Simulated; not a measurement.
# SrO (Fm-3m):Na_Sr, thermodynamic levels from a 54-atom cell

Charge states of Na_Sr in SrO (Fm-3m), set against the band edges. Model: a cell of 54 host atoms with 1 Sr taken out and 1 Na put in.

Method: place-levels on r2SCAN runs: charge-transition levels and formation energies with image-charge correction and potential alignment at the atomic sites; PAW set soft_1.

## Step 1: The starting structure

The cell holds 54 atoms: 26 Sr, 27 O and 1 Na. Its edges and angles: a = 10.947 Å, b = 10.947 Å, c = 10.947 Å, α = 60.0°, β = 60.0°, γ = 60.0°. It derives from SrO (space group Fm-3m). Nearest the centre at fractional (0.500, 0.500, 0.500): Na27 at 0.00 Å, O30 at 2.58 Å, O36 at 2.58 Å, O52 at 2.58 Å, O48 at 2.58 Å, O46 at 2.58 Å, O34 at 2.58 Å, Sr11 at 3.65 Å.

As a file:

```xyz
54
Lattice="0.0000 7.7404 7.7404 7.7404 0.0000 7.7404 7.7404 7.7404 0.0000" Properties=species:S:1:pos:R:3 pbc="T T T"
Sr    2.5801    2.5801    2.5801
O     0.0000    0.0000    0.0000
Sr    5.1603    5.1603    2.5801
O     2.5801    2.5801    0.0000
Sr    7.7404    7.7404    2.5801
O     5.1603    5.1603    0.0000
Sr    5.1603    2.5801    5.1603
O     2.5801    0.0000    2.5801
Sr    7.7404    5.1603    5.1603
O     5.1603    2.5801    2.5801
Sr   10.3205    7.7404    5.1603
O     7.7404    5.1603    2.5801
Sr    7.7404    2.5801    7.7404
O     5.1603    0.0000    5.1603
Sr   10.3205    5.1603    7.7404
O     7.7404    2.5801    5.1603
Sr   12.9007    7.7404    7.7404
O    10.3205    5.1603    5.1603
Sr    2.5801    5.1603    5.1603
O     0.0000    2.5801    2.5801
Sr    5.1603    7.7404    5.1603
O     2.5801    5.1603    2.5801
Sr    7.7404   10.3205    5.1603
O     5.1603    7.7404    2.5801
Sr    5.1603    5.1603    7.7404
O     2.5801    2.5801    5.1603
Na    7.7404    7.7404    7.7404
O     5.1603    5.1603    5.1603
Sr   10.3205   10.3205    7.7404
O     7.7404    7.7404    5.1603
Sr    7.7404    5.1603   10.3205
O     5.1603    2.5801    7.7404
Sr   10.3205    7.7404   10.3205
O     7.7404    5.1603    7.7404
Sr   12.9007   10.3205   10.3205
O    10.3205    7.7404    7.7404
Sr    2.5801    7.7404    7.7404
O     0.0000    5.1603    5.1603
Sr    5.1603   10.3205    7.7404
O     2.5801    7.7404    5.1603
Sr    7.7404   12.9007    7.7404
O     5.1603   10.3205    5.1603
Sr    5.1603    7.7404   10.3205
O     2.5801    5.1603    7.7404
Sr    7.7404   10.3205   10.3205
O     5.1603    7.7404    7.7404
Sr   10.3205   12.9007   10.3205
O     7.7404   10.3205    7.7404
Sr    7.7404    7.7404   12.9007
O     5.1603    5.1603   10.3205
Sr   10.3205   10.3205   12.9007
O     7.7404    7.7404   10.3205
Sr   12.9007   12.9007   12.9007
O    10.3205   10.3205   10.3205
```

Screening for the image-charge correction: ε∞ = 3.86, ε0 = 21.43, computed on the host (DFPT, PBEsol, on the r2SCAN cell), and a cell off the functional's own equilibrium shifts the ionic part.

The cell's shortest repeat is 10.9 Å.

## Step 2: Charge states

Levels follow from differences of total energies between charge states, each relaxed by itself.

Each atom starts 0.05 Å or so off its site in a random direction: a symmetric start keeps its symmetry, and would miss off-centre moves and Jahn–Teller distortions. Forces are taken at one point at (¼, ¼, ¼). The cell holds 1 electron more than the neutral one, with a uniform background that keeps it neutral on the whole.

The sampling was tested on the host first: at the k-points planned (1x1x1 shifted 0.25 0.25 0.25) its energy lies 0.003 eV an atom from the dense-mesh value, under the bound of 0.02 eV set for this test; that bounds the host's error, not the defect's.

One of the inputs; charge, spin and start change from state to state.

Contents of qm1.relax/input.yaml:

```yaml
crystal:
  lattice:
    - [0.0, 2.58013597, 2.58013597]
    - [2.58013597, 0.0, 2.58013597]
    - [2.58013597, 2.58013597, 0.0]
  atoms:
    - { symbol: Sr, position: [0.5, 0.5, 0.5] }
    - { symbol: O, position: [0.0, 0.0, 0.0] }
  supercell: [3, 3, 3]
  defects: [{ substitution: { at: 26, symbol: Na } }]
total_charge: -1
basis:
  ecutwfc: 500
  xc_grid: 2
hamiltonian:
  xc: r2scan
  pseudopotentials: { kind: paw, paw: { folder: soft_1 } }
kpoints:
  mp_grid: { grid: [1, 1, 1], shift: [0.25, 0.25, 0.25] }
scf:
  occupations: { method: fixed }
  max_iter: 60
output:
  forces: true
  charged_corrections: { epsilon: 3.86, static_epsilon: 21.43 }
relax:
  f_tol: 0.02
  max_steps: 80
  random_displacement: { amplitude: 0.05, seed: 5614 }
checkpoint:
  write: "../qm1.relax.run"
  compress: false
  write_wavefunctions: true
  write_every: 100000
```

The run is started by

```sh
dft run input.yaml --threads 4 --pin off --max-ram 15073MiB --backend cpu --events-out ev --progress --plain --runs-dir out
```

The relaxed structure is kept and the sampling changed to a 2×2×2 shifted mesh.

The run of this state that the levels use, under r2SCAN:

Contents of qm1.point/input.yaml:

```yaml
crystal:
  checkpoint: "../qm1.relax.run"
  host: checkpoint
total_charge: -1
basis:
  ecutwfc: 500
  xc_grid: 2
hamiltonian:
  xc: r2scan
  pseudopotentials: { kind: paw, paw: { folder: soft_1 } }
kpoints:
  mp_grid: { grid: [2, 2, 2], shift: [0.5, 0.5, 0.5] }
scf:
  occupations: { method: fermi_dirac, width: 0.01 }
  max_iter: 60
output:
  forces: true
  eigenvalues: true
  charged_corrections:
    epsilon: 3.86
    static_epsilon: 21.43
    defect_position: [0.5, 0.5, 0.5]
  eigenstates: { localisation: true }
  populations: true
  band_densities: [{ bands: [v1, v1] }, { bands: [c1, c1] }]
  write_density: true
  write_potential: true
  volumetric_format: npy
  elf: true
checkpoint:
  read: "../qm1.relax.run"
  write: "../qm1.point.run"
  compress: false
  write_wavefunctions: false
  write_every: 100000
```

Relaxations under r2SCAN at one point at (¼, ¼, ¼); times on 4 threads of Arm Neoverse V2, shared host:

```tsv
charge	moment (μB)	occupations	outcome	steps	largest displacement against the far atoms (Å)	time
−1	0	fixed	converged	5	0.08	1.7 min
0	1	fixed	converged	8	0.08	7.8 min
+1	0	fixed	not converged	-	-	68 s
+1	0	fermi-dirac	converged	5	0.08	2.8 min
+1	2	fixed	converged	5	0.08	5.1 min
```

Single points under r2SCAN at a 2×2×2 shifted mesh; times on 4 threads of Arm Neoverse V2, shared host:

```tsv
charge	moment (μB)	occupations	outcome	time
−1	0	fermi-dirac	converged	1.9 min
0	1	fermi-dirac	converged	4.8 min
+1	0	fermi-dirac	converged	2.2 min
+1	2	fermi-dirac	converged	5.7 min
```

Distances (Å) from Na27 to the nearest atoms after relaxation with r2SCAN:

```tsv
charge	moment (μB)	1.	2.	3.	4.	5.	6.
−1	0	O 2.65	O 2.66	O 2.66	O 2.66	O 2.66	O 2.66
0	1	O 2.65	O 2.65	O 2.66	O 2.66	O 2.66	O 2.66
+1	0	O 2.65	O 2.65	O 2.65	O 2.66	O 2.66	O 2.66
+1	2	O 2.66	O 2.66	O 2.66	O 2.66	O 2.66	O 2.66
```

## Step 3: place-levels, r2SCAN

A charged cell interacts with its images and the background, and its potential has another zero than the host's. place-levels removes the first by a point-charge model, screened by the static dielectric constant since the ions have relaxed around the charge, and the second by comparing potentials at atoms far from the defect.

The host is a run of the defect-free crystal in the same cutoffs, grids and k-points, so that basis and sampling errors cancel in part in the differences. Its band edges come from a run of the primitive cell that searches the zone for them. Chemical potentials are energies per atom of Sr (fcc) and Na (bcc), run with the same functional and cutoff.

Contents of levels.point.yaml:

```yaml
host:
  run: host.point.run
  levels_from: { run: edges.point.run }
states: [qm1.point.run, q0_M1.point.run, qp1.point.run, qp1_M2.point.run]
geometry_from:
  qm1.point.run: qm1.relax.run
  q0_M1.point.run: q0_M1.relax.run
  qp1.point.run: qp1.relax_smeared.run
  qp1_M2.point.run: qp1_M2.relax.run
chemical_potentials:
  Sr:
    energy: -3555.131429
    dataset: "<sha256 of the dataset>"
  Na:
    energy: -1488.616329
    dataset: <sha256 of the dataset>
epsilon: 3.86
static_epsilon: 21.43
vertical:
  - { from: qm1.point.run, to: qm1.point_neutral.run }
  - { from: qp1.point.run, to: qp1.point_neutral.run }
  - { from: qp1_M2.point.run, to: qp1_M2.point_neutral.run }
```

The run is started by

```sh
dft place-levels levels.point.yaml -- --threads 4 --pin off --max-ram 15073MiB
```

Numbers of over 12 decimals in the logs are rounded to 6 here.

The log of the run:

```text
[... repeated set-up lines and file paths are left out, and long positions are rounded to six places ...]
(+1/0) 0.004 eV beneath the valence edge (-0.078 eV without the band-filling correction), in the valence band
(0/-1) 0.045 eV above the valence edge, 3.754 eV under the conduction edge
formation energy of charge +1: +4.434 eV with the Fermi level at the valence edge
formation energy of charge 0: +4.430 eV with the Fermi level at the valence edge
formation energy of charge -1: +4.475 eV with the Fermi level at the valence edge
vertical -1 to 0: no energy, since no alignment is typed
  the change from vertical[0].from (qm1.point.run) to vertical[0].to (qm1.point_neutral.run): by its potential at epsilon 3.86 it stands at 0.501 0.499 0.499, with an rms radius of about 7.4 Å (4.3 4.3 4.3 Å across the planes of the cell's vectors); [...]
vertical +1 to 0: no energy, since no alignment is typed
  the change from vertical[1].from (qp1.point.run) to vertical[1].to (qp1.point_neutral.run): by its potential at epsilon 3.86 it is spread over the cell along a vector, with an rms radius of about 7.5 Å (4.3 4.3 4.3 Å across the planes of the cell's [...]
vertical +1 to 0: no energy, since no alignment is typed
  the change from vertical[2].from (qp1_M2.point.run) to vertical[2].to (qp1_M2.point_neutral.run): by its potential at epsilon 3.86 it is spread over the cell along a vector, with an rms radius of about 7.5 Å (4.3 4.3 4.3 Å across the planes of the cell's [...]
  edges by r2scan of host.levels_from (edges.point.run), its mesh sampled to repeats of 32.84 Å (the valence edge +0.086 eV and the conduction edge -0.223 eV from those of the host's own run), gap 3.799 eV; the host is sampled to repeats of 21.89 Å
  the defect's cells are sampled to repeats of 21.89 Å, like sampling
  charge +1: -109367.4402 eV with its correction of -0.303 eV, at epsilon 21.43, aligned at sites: -0.4021 eV, mean over 21 atomic sites at or beyond 5.47 Å from the defect at [0.5000, 0.5000, 0.5000], with +0.000000 for the charge's moments and without [...]
  states[3] (qp1_M2.point.run): levels filled in part (TS 0.014 eV): its energy is of no whole electron's
  charge 0: +0.000 eV for its dipole among its images, +0.000 omitted
  states[1] (q0_M1.point.run): levels filled in part (TS 0.006 eV): its energy is of no whole electron's
  charge -1: -109352.4409 eV with its correction of +0.351 eV, at epsilon 21.43, aligned at sites: -0.2511 eV, mean over 21 atomic sites at or beyond 5.47 Å from the defect at [0.5000, 0.5000, 0.5000], with +0.000000 for the charge's moments and without [...]
  charge +1: states[2] (qp1.point.run) stands 0.047 eV higher, with a moment of 0.00 μB against 2.00
  states[2] (qp1.point.run): levels filled in part (TS 0.021 eV): its energy is of no whole electron's
  of states[3] (qp1_M2.point.run): it parts from the run at its places by a charge that spreads by about 4.3 Å along one vector (1.5 Å or more is wide), by its potential at epsilon 3.86, taken for that of held ions (one typed too small widens it), where the [...]
  of states[1] (q0_M1.point.run): its alignment with the host at atomic sites is doubtful: the cell is too small to show whether the defect's potential has decayed: take a larger one; stability_check_not_made
  of states[0] (qm1.point.run): it parts from the run at its places by a charge that spreads by about 4.3 Å along one vector (1.5 Å or more is wide), by its potential at epsilon 3.86, taken for that of held ions (one typed too small widens it), where the cell [...]
  of states[2] (qp1.point.run): it parts from the run at its places by a charge that spreads by about 4.3 Å along one vector (1.5 Å or more is wide), by its potential at epsilon 3.86, taken for that of held ions (one typed too small widens it), where the cell [...]
  of vertical[0].from (qm1.point.run): it parts from the run at its places by a charge that spreads by about 4.3 Å along one vector (1.5 Å or more is wide), by its potential at epsilon 3.86, taken for that of held ions (one typed too small widens it), where [...]
  vertical[0].to (qm1.point_neutral.run): levels filled in part (TS 0.007 eV): its energy is of no whole electron's
  of vertical[0].to (qm1.point_neutral.run): stability_check_not_made
  vertical[1].from (qp1.point.run): levels filled in part (TS 0.021 eV): its energy is of no whole electron's
  of vertical[1].from (qp1.point.run): it parts from the run at its places by a charge that spreads by about 4.3 Å along one vector (1.5 Å or more is wide), by its potential at epsilon 3.86, taken for that of held ions (one typed too small widens it), where [...]
  vertical[1].to (qp1.point_neutral.run): levels filled in part (TS 0.006 eV): its energy is of no whole electron's
  of vertical[1].to (qp1.point_neutral.run): stability_check_not_made
  vertical[2].from (qp1_M2.point.run): levels filled in part (TS 0.014 eV): its energy is of no whole electron's
  of vertical[2].from (qp1_M2.point.run): stability_check_not_made; [...]
  vertical[2].to (qp1_M2.point_neutral.run): levels filled in part (TS 0.006 eV): its energy is of no whole electron's
  of vertical[2].to (qp1_M2.point_neutral.run): stability_check_not_made
```

Run time: 0.47 s. Hardware: 4 threads of Arm Neoverse V2, shared host.

Levels between the charges placed, in eV above the valence top:

```tsv
	gap (eV)	(+1/0)	(0/−1)
r2SCAN	3.80	0.00	0.05
```

Corrections by state:

```tsv
charge	moment (μB)	image terms and alignment (eV)	band filling (eV)	ε used	over the lowest of its charge, as the program ranks them, band filling apart (eV)
+1	2.0	-0.303	-0.074	21.43	0.000
0	1.0	0.000	-	-	0.000
−1	0.0	0.351	-	21.43	0.000
+1	0.0	-0.307	-	21.43	0.047
```

The charged structures listed were also run neutral, and place-levels reads from each pair, by the potential or the spins, how wide the charge is by which they differ; that can be the carrier of either run.

```tsv
charge	rms radius (Å)	spread where it is widest against the cell (Å)	wide from (Å)	reading
+1	7.5	4.32	1.55	wide
−1	7.4	4.28	1.55	wide
```

The neutral runs of these pairs need not share the spin of the lowest neutral state, and very wide values only mean spread over the cell.

From the program's caveats on the states, each cut to its opening words:

- charge +1 (2 μB), −1, +1: it parts from the run at its places by a charge that spreads by about 4.3 Å along one vector (1.5 Å or more is wide), by its potential at epsilon 3.86, taken [...]
- charge +1 (2 μB): a band-filling correction moves a carrier to the host's band edge, which changes its energy by -0.074 eV
- charge +1 (2 μB), 0 (1 μB), −1, +1: its alignment with the host at atomic sites is doubtful: the cell is too small to show whether the defect's potential has decayed: take a larger one
- charge +1 (2 μB), 0 (1 μB): flagged: stability check not made

Chemical potentials of the elements' reference phases, run alike. Formation energy by charge state (elemental references; gap 3.80 eV):

```tsv
charge	at valence top (eV)	at conduction bottom (eV)	correction included (eV)
+1	4.43	8.23	-0.38
0	4.43	4.43	0.00
−1	4.48	0.68	0.35
```

Fermi level (eV), lowest formation energy (eV) and a bar from the least value:
```
     0.00       4.43 ##############################
     0.35       4.13 ############################
     0.69       3.78 #########################
     1.04       3.44 ######################
     1.38       3.09 ###################
     1.73       2.75 #################
     2.07       2.40 ##############
     2.42       2.06 ###########
     2.76       1.71 ########
     3.11       1.37 ######
     3.45       1.02 ###
     3.80       0.68
```

## Step 4: What came out

- gap of the host: 3.80 eV (r2SCAN)
- level (plus 1/0): 0.00 eV below the valence top (-0.08 eV above the valence top without the band-filling term)
- level (0/minus 1): 0.05 eV above the valence top
- lowest of the charges placed, just above the valence top (0.02 eV): 0
- lowest of the charges placed, just below the conduction bottom (0.02 eV): −1
- lowest formation energy at mid-gap of the charges run, elemental references: 2.58 eV

Of the charges placed (−1, 0 and +1), the lowest changes at 0.05 eV (0/−1) above the valence top, in a gap of 3.80 eV. (0/−1) lies nearer to a band edge than the share of the finite-size correction in it (0.35 eV), and that correction holds for a localised charge alone. (0/−1) lies 0.05 eV from a band edge, less than the doubt on such levels. Charges below −1 were not placed, so these runs say nothing of levels that involve them. States placed: +1 at 2 μB and 0 μB; 0 at 1 μB; −1 at 0 μB. Other spin states or structures, where not listed, weren't placed. The program finds carriers beyond a band edge of the host and adds a band-filling term at charge +1 (-0.07 eV); steps to such a charge show no bound level, and a defect level inside a band would be read the same way. Na is taken at its element; compounds, which aren't counted here, bound the chemical potentials and would shift these formation energies. The program doubts the alignment of potentials for at least one state, a sign that the cell is small. Keep in mind: r2SCAN makes the gap too small and tends to spread out bound carriers; where a gas molecule sets a chemical potential or the host's formation energy, its binding is uncorrected.

[Logs are printed without paths, hosts, clocks, repeated set-up lines and the standing remarks that a program may print on its own settings, such as how far it seeks lower states.]

[Hosts, paths, dates, database ids (printed as entryN), source tags and the programs' standing remarks are cut or masked in the printed files.]

[Where a table of states has a column of steps, it counts the stored structures, which are thinned; the runs took as many ionic steps or more.]

[A defect's name tells the site on which it was built; relaxed atoms can leave that site.]

[For some hosts the program warned that the k-mesh of the response run may be too coarse for force constants and the static dielectric constant; such warnings are not shown here.]
